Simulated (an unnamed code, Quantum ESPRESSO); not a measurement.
# KCaF3 (Pm-3m): zone-centre phonons

Which modes does KCaF3 (Pm-3m) have at the zone centre?

Calculated with Quantum ESPRESSO 7.5; DFT LDA, scalar-relativistic, plane waves, PseudoDojo norm-conserving pseudopotentials.

## 1. The starting structure

Symmetry: Pm-3m, No. 221, cubic system. Conventional cell: a = 4.482 Å, b = 4.482 Å, c = 4.482 Å, α = 90.00°, β = 90.00°, γ = 90.00°. K has 12 F at 3.17 Å nearest. Ca has 6 F at 2.24 Å nearest. Nearest to F lie 2 Ca at 2.24 Å and 4 K at 3.17 Å. Farther neighbours and most contacts between anions are not listed.

As a file:

```
CELL_PARAMETERS angstrom
4.48173 0.00000 0.00000
0.00000 4.48173 0.00000
0.00000 0.00000 4.48173
ATOMIC_POSITIONS crystal
K 0.50000 0.50000 0.50000
Ca 0.00000 0.00000 0.00000
F 0.00000 0.50000 0.00000
F 0.00000 0.00000 0.50000
F 0.50000 0.00000 0.00000
```

## 2. A probe with smearing

A cheap run with smearing and empty bands tells whether the crystal has a gap, which decides between fixed occupations and smearing later on.

Contents of probe.in:

```
&CONTROL
  calculation = 'scf'
  prefix      = 'x'
  outdir      = './tmp'
  pseudo_dir  = './pseudo'
  tprnfor     = .true.
  tstress     = .true.
  verbosity   = 'high'
/
&SYSTEM
  ibrav       = 1
  celldm(1)   = 8.46923471
  nat         = 5
  ntyp        = 3
  ecutwfc     = 84.0
  occupations = 'smearing'
  smearing    = 'gaussian'
  degauss     = 0.01
/
&ELECTRONS
  conv_thr         = 1.0d-07
  mixing_beta      = 0.7
  electron_maxstep = 100
/
ATOMIC_SPECIES
 K      39.0983  K.upf
 Ca     40.0780  Ca.upf
 F      18.9984  F.upf
ATOMIC_POSITIONS crystal
 K      0.500000000   0.500000000   0.500000000
 Ca     0.000000000   0.000000000   0.000000000
 F      0.000000000   0.500000000   0.000000000
 F      0.000000000   0.000000000   0.500000000
 F      0.500000000   0.000000000   0.000000000
K_POINTS automatic
 4 4 4 0 0 0
```

The run is started by

```bash
$ OMP_NUM_THREADS=1 mpirun -n 4 pw.x -nk 4 -in probe.in > probe.out
```

What it wrote:

```text
[banners, grids, parts of the stress and lines that vanish by symmetry left out]
Program PWSCF v.7.5
     bravais-lattice index     =            1
     lattice parameter (alat)  =       8.4692  a.u.
[...]
kinetic-energy cutoff     =      84.0000  Ry
     charge density cutoff     =     336.0000  Ry
     scf convergence threshold =      1.0E-07
[...]
Exchange-correlation= SLA  PW   NOGX NOGC
                           (   1   4   0   0   0   0   0)
[...]
48 Sym. Ops., with inversion, found
[...]
(     0          1          0      )
                  (     0          0          1      )
[...]
(  0.0000000  1.0000000  0.0000000 )
                  (  0.0000000  0.0000000  1.0000000 )
[...]
(     0         -1          0      )
                  (     0          0          1      )
[...]
( -1.0000000  0.0000000  0.0000000 )
                  (  0.0000000  1.0000000  0.0000000 )
[...]
number of k points=    10  Gaussian smearing, width (Ry)=  0.0100
[...]
End of self-consistent calculation
[...]
the Fermi energy is     3.7681 ev
!    total energy              =    -285.40278404 Ry
[...]
convergence has been achieved in   8 iterations
[...]
atom    1 type  1   force =     0.00000000    0.00000000    0.00000000
     atom    2 type  2   force =     0.00000000    0.00000000    0.00000000
     atom    3 type  3   force =     0.00000000    0.00000000    0.00000000
     atom    4 type  3   force =     0.00000000    0.00000000    0.00000000
     atom    5 type  3   force =     0.00000000    0.00000000    0.00000000
[...]
Total force =     0.000000     Total SCF correction =     0.000000
[...]
total   stress  (Ry/bohr**3)                   (kbar)     P=      -54.40
[...]
XML data file, charge density, pseudopotentials, collected wavefunctions

   JOB DONE.
```

Wall time 3.9 s (4 MPI ranks of AMD EPYC 9R45, shared host); 15 s of CPU time.

Numbers from this step:

- volume per atom: 18.00 Å³
- pressure: -5.44 GPa
- gap on the k-mesh: 5.823 eV

A gap of 5.8 eV opens on this mesh, so the crystal is taken as an insulator; the start stands at -5.4 GPa.

## 3. Relaxation

The relaxation runs at a cutoff a fifth above that of the response, since stress converges more slowly with the basis than frequencies do. Forces and stress are brought to rest with tight thresholds.

Contents of relax.in:

```
&CONTROL
  calculation   = 'vc-relax'
  prefix        = 'x'
  outdir        = './tmp'
  pseudo_dir    = './pseudo'
  tprnfor       = .true.
  tstress       = .true.
  forc_conv_thr = 2.0d-05
  etot_conv_thr = 1.0d-07
  nstep         = 40
/
&SYSTEM
  ibrav       = 1
  celldm(1)   = 8.46923471
  nat         = 5
  ntyp        = 3
  ecutwfc     = 101
  occupations = 'fixed'
  nbnd        = 22
/
&ELECTRONS
  conv_thr         = 1.0d-11
  mixing_beta      = 0.7
  electron_maxstep = 100
/
&IONS
/
&CELL
  press_conv_thr = 0.2
/
ATOMIC_SPECIES
 K      39.0983  K.upf
 Ca     40.0780  Ca.upf
 F      18.9984  F.upf
ATOMIC_POSITIONS crystal
 K      0.500000000   0.500000000   0.500000000
 Ca     0.000000000   0.000000000   0.000000000
 F      0.000000000   0.500000000   0.000000000
 F      0.000000000   0.000000000   0.500000000
 F      0.500000000   0.000000000   0.000000000
K_POINTS automatic
 4 4 4 0 0 0
```

The run is started by

```bash
$ OMP_NUM_THREADS=1 mpirun -n 4 pw.x -nk 4 -in relax.in > relax.out
```

What it wrote:

```text
[banners, grids, parts of the stress and lines that vanish by symmetry left out]
[banner, memory and clock lines left out]
Program PWSCF v.7.5

[...]
kinetic-energy cutoff     =     101.0000  Ry
     charge density cutoff     =     404.0000  Ry
     scf convergence threshold =      1.0E-11
[...]
energy convergence thresh.=      1.0E-07
     force convergence thresh. =      2.0E-05
     press convergence thresh. =      2.0E-01
     Exchange-correlation= SLA  PW   NOGX NOGC
                           (   1   4   0   0   0   0   0)
[...]
48 Sym. Ops., with inversion, found
[...]
number of k points=    10
[...]
End of self-consistent calculation
[...]
highest occupied, lowest unoccupied level (ev):     0.8031    6.6263
!    total energy              =    -285.40285961 Ry
[...]
convergence has been achieved in  14 iterations
[...]
atom    1 type  1   force =     0.00000000    0.00000000    0.00000000
     atom    2 type  2   force =     0.00000000    0.00000000    0.00000000
     atom    3 type  3   force =     0.00000000    0.00000000    0.00000000
     atom    4 type  3   force =     0.00000000    0.00000000    0.00000000
     atom    5 type  3   force =     0.00000000    0.00000000    0.00000000
     Total force =     0.000000     Total SCF correction =     0.000000
[...]
total   stress  (Ry/bohr**3)                   (kbar)     P=      -54.42
[...]
number of bfgs steps    =   0
[...]
CELL_PARAMETERS (alat=  8.46923471)
[...]
ATOMIC_POSITIONS (crystal)
K                0.5000000000        0.5000000000        0.5000000000
Ca               0.0000000000        0.0000000000        0.0000000000
F                0.0000000000        0.5000000000        0.0000000000
F                0.0000000000        0.0000000000        0.5000000000
[...]
New effective cutoffs (rho, wfc):  411.56  102.89
[...]
End of self-consistent calculation
[...]
highest occupied, lowest unoccupied level (ev):     0.9998    6.9454
!    total energy              =    -285.40844361 Ry
[...]
convergence has been achieved in   9 iterations
[...]
atom    1 type  1   force =     0.00000000    0.00000000    0.00000000
     atom    2 type  2   force =     0.00000000    0.00000000    0.00000000
     atom    3 type  3   force =     0.00000000    0.00000000    0.00000000
     atom    4 type  3   force =     0.00000000    0.00000000    0.00000000
     atom    5 type  3   force =     0.00000000    0.00000000    0.00000000
     Total force =     0.000000     Total SCF correction =     0.000000
[...]
total   stress  (Ry/bohr**3)                   (kbar)     P=      -43.65
[...]
number of bfgs steps    =   1
[...]
CELL_PARAMETERS (alat=  8.46923471)
[...]
ATOMIC_POSITIONS (crystal)
[...]
New effective cutoffs (rho, wfc):  423.34  105.83
[...]
End of self-consistent calculation
[...]
highest occupied, lowest unoccupied level (ev):     1.3121    7.4511
!    total energy              =    -285.41414384 Ry
[...]
convergence has been achieved in  13 iterations
[...]
atom    1 type  1   force =     0.00000000    0.00000000    0.00000000
     atom    2 type  2   force =     0.00000000    0.00000000    0.00000000
     atom    3 type  3   force =     0.00000000    0.00000000    0.00000000
     atom    4 type  3   force =     0.00000000    0.00000000    0.00000000
[...]
CELL_PARAMETERS (alat=  8.46923471)
[...]
ATOMIC_POSITIONS (crystal)
[...]
New effective cutoffs (rho, wfc):  435.25  108.81
[...]
End of self-consistent calculation
[...]
highest occupied, lowest unoccupied level (ev):     1.6362    7.9754
!    total energy              =    -285.41613512 Ry
[...]
convergence has been achieved in  11 iterations
[...]
Total force =     0.000000     Total SCF correction =     0.000000
[...]
total   stress  (Ry/bohr**3)                   (kbar)     P=       -0.36
[...]
number of bfgs steps    =   4
[...]
CELL_PARAMETERS (alat=  8.46923471)
[...]
ATOMIC_POSITIONS (crystal)
[...]
New effective cutoffs (rho, wfc):  435.42  108.85
[...]
End of self-consistent calculation
[...]
highest occupied, lowest unoccupied level (ev):     1.6408    7.9828
!    total energy              =    -285.41613551 Ry
[...]
convergence has been achieved in   7 iterations
[...]
Total force =     0.000000     Total SCF correction =     0.000000
[...]
total   stress  (Ry/bohr**3)                   (kbar)     P=       -0.00
[...]
number of bfgs steps    =   5
[...]
small trust_radius: resetting bfgs history
[...]
CELL_PARAMETERS (alat=  8.46923471)
[...]
ATOMIC_POSITIONS (crystal)
[...]
New effective cutoffs (rho, wfc):  435.42  108.85
[...]
End of self-consistent calculation
[...]
highest occupied, lowest unoccupied level (ev):     1.6408    7.9829
!    total energy              =    -285.41613551 Ry
[...]
convergence has been achieved in   3 iterations
[...]
atom    3 type  3   force =     0.00000000    0.00000000    0.00000000
     atom    4 type  3   force =     0.00000000    0.00000000    0.00000000
     atom    5 type  3   force =     0.00000000    0.00000000    0.00000000
     Total force =     0.000000     Total SCF correction =     0.000000
[...]
total   stress  (Ry/bohr**3)                   (kbar)     P=       -0.00
[...]
bfgs converged in   7 scf cycles and   6 bfgs steps
[...]
End of BFGS Geometry Optimization
     Final enthalpy           =    -285.4161355123 Ry
     File ./tmp/x.bfgs deleted, as requested
[...]
CELL_PARAMETERS (alat=  8.46923471)
[...]
ATOMIC_POSITIONS (crystal)
[...]
F                0.0000000000        0.0000000000        0.5000000000
F                0.5000000000        0.0000000000        0.0000000000
[...]
Final scf calculation at the relaxed structure.
[...]
kinetic-energy cutoff     =     101.0000  Ry
     charge density cutoff     =     404.0000  Ry
     scf convergence threshold =      1.0E-13
[...]
press convergence thresh. =      2.0E-01
     Exchange-correlation= SLA  PW   NOGX NOGC
                           (   1   4   0   0   0   0   0)
[...]
48 Sym. Ops., with inversion, found
[...]
number of k points=    10
[...]
c_bands:  1 eigenvalues not converged
     c_bands:  1 eigenvalues not converged
     c_bands:  1 eigenvalues not converged
[...]
End of self-consistent calculation
[...]
highest occupied, lowest unoccupied level (ev):     1.6408    7.9829
!    total energy              =    -285.41611886 Ry
[...]
convergence has been achieved in  13 iterations
[...]
atom    1 type  1   force =     0.00000000    0.00000000    0.00000000
     atom    2 type  2   force =     0.00000000    0.00000000    0.00000000
     atom    3 type  3   force =     0.00000000    0.00000000    0.00000000
     atom    4 type  3   force =     0.00000000    0.00000000    0.00000000
     atom    5 type  3   force =     0.00000000    0.00000000    0.00000000
     Total force =     0.000000     Total SCF correction =     0.000000
[...]
total   stress  (Ry/bohr**3)                   (kbar)     P=       -0.07
[...]
XML data file, charge density, pseudopotentials, collected wavefunctions
```

Wall time 34 s (4 MPI ranks); 2.3 min of CPU time.

Relaxation path:

| step | energy less that of the first step (eV) | largest force (eV/Å) | pressure (GPa) | volume (Å³) |
| --- | --- | --- | --- | --- |
| 1 | 0.0000 | 0.0000 | -5.44 | 90.02 |
| 2 | -0.0760 | 0.0000 | -4.37 | 87.54 |
| 3 | -0.1535 | 0.0000 | -2.41 | 83.92 |
| 4 | -0.1798 | 0.0000 | 0.47 | 79.86 |
| 5 | -0.1806 | 0.0000 | -0.04 | 80.50 |
| 6 | -0.1806 | 0.0000 | 0.00 | 80.45 |
| 7 | -0.1806 | 0.0000 | 0.00 | 80.45 |
| 8 | -0.1804 | 0.0000 | -0.01 | 80.45 |

| conventional cell, symmetrised | before | after | change |
| --- | --- | --- | --- |
| a (Å) | 4.482 | 4.317 | -3.7 % |
| b (Å) | 4.482 | 4.317 | -3.7 % |
| c (Å) | 4.482 | 4.317 | -3.7 % |
| volume (Å³/atom) | 18.00 | 16.09 | -10.6 % |

The relaxed structure:

```
CELL_PARAMETERS angstrom
4.31693 0.00000 0.00000
0.00000 4.31693 0.00000
0.00000 0.00000 4.31693
ATOMIC_POSITIONS crystal
K 0.50000 0.50000 0.50000
Ca 0.00000 0.00000 0.00000
F 0.00000 0.50000 0.00000
F 0.00000 0.00000 0.50000
F 0.50000 0.00000 0.00000
```

The last row of the table of steps is pw.x's closing run on a basis chosen anew for the final cell, so its energy can jump.

Read from the output:

| Property | Result |
| --- | --- |
| volume per atom | 16.09 Å³ |
| pressure | -0.007000 GPa |
| gap on the k-mesh | 6.342 eV |

The volume changes by -10.6 % from the cell with which this run began.

## 4. Ground state

Perturbation theory inherits every error of the wavefunctions, so the threshold is set near the limit of the arithmetic. With a gap, occupations are fixed, which also allows the response to an electric field.

Contents of scf.in:

```
&CONTROL
  calculation = 'scf'
  prefix      = 'x'
  outdir      = './tmp'
  pseudo_dir  = './pseudo'
  tprnfor     = .true.
  tstress     = .true.
/
&SYSTEM
  ibrav       = 1
  celldm(1)   = 8.15781245
  nat         = 5
  ntyp        = 3
  ecutwfc     = 84.0
  occupations = 'fixed'
  nbnd        = 22
/
&ELECTRONS
  conv_thr         = 1.0d-12
  mixing_beta      = 0.7
  electron_maxstep = 100
/
ATOMIC_SPECIES
 K      39.0983  K.upf
 Ca     40.0780  Ca.upf
 F      18.9984  F.upf
ATOMIC_POSITIONS crystal
 K      0.500000000   0.500000000   0.500000000
 Ca     0.000000000   0.000000000   0.000000000
 F      0.000000000   0.500000000   0.000000000
 F      0.000000000   0.000000000   0.500000000
 F      0.500000000   0.000000000   0.000000000
K_POINTS automatic
 4 4 4 0 0 0
```

The run is started by

```bash
$ OMP_NUM_THREADS=1 mpirun -n 4 pw.x -nk 4 -in scf.in > scf.out
```

What it wrote:

```text
[banners, grids, parts of the stress and lines that vanish by symmetry left out]
[banner, memory and clock lines left out]
Program PWSCF v.7.5

[...]
kinetic-energy cutoff     =      84.0000  Ry
     charge density cutoff     =     336.0000  Ry
     scf convergence threshold =      1.0E-12
[...]
Exchange-correlation= SLA  PW   NOGX NOGC
                           (   1   4   0   0   0   0   0)
[...]
48 Sym. Ops., with inversion, found
[...]
number of k points=    10
[...]
End of self-consistent calculation
[...]
highest occupied, lowest unoccupied level (ev):     1.6408    7.9829
!    total energy              =    -285.41604381 Ry
[...]
convergence has been achieved in  12 iterations
[...]
atom    1 type  1   force =     0.00000000    0.00000000    0.00000000
     atom    2 type  2   force =     0.00000000    0.00000000    0.00000000
     atom    3 type  3   force =     0.00000000    0.00000000    0.00000000
     atom    4 type  3   force =     0.00000000    0.00000000    0.00000000
     atom    5 type  3   force =     0.00000000    0.00000000    0.00000000
     Total force =     0.000000     Total SCF correction =     0.000000
[...]
total   stress  (Ry/bohr**3)                   (kbar)     P=       -0.10
[...]
XML data file, charge density, pseudopotentials, collected wavefunctions
```

It took 5.3 s on 4 MPI ranks; 20 s of CPU time.

Numbers from this step:

```yaml
pressure: -0.01 GPa
```

The cell stands at -0.01 GPa, close enough for phonons.

[end of part 1 of 3]

[Host names and launcher messages were left out of these logs when they were recorded.]

[Logs are printed without paths, hosts, clocks, repeated set-up lines and the standing remarks that a program may print on its own settings, such as how far it seeks lower states.]

[Hosts, paths, dates, database ids (printed as entryN), source tags and the programs' standing remarks are cut or masked in the printed files.]
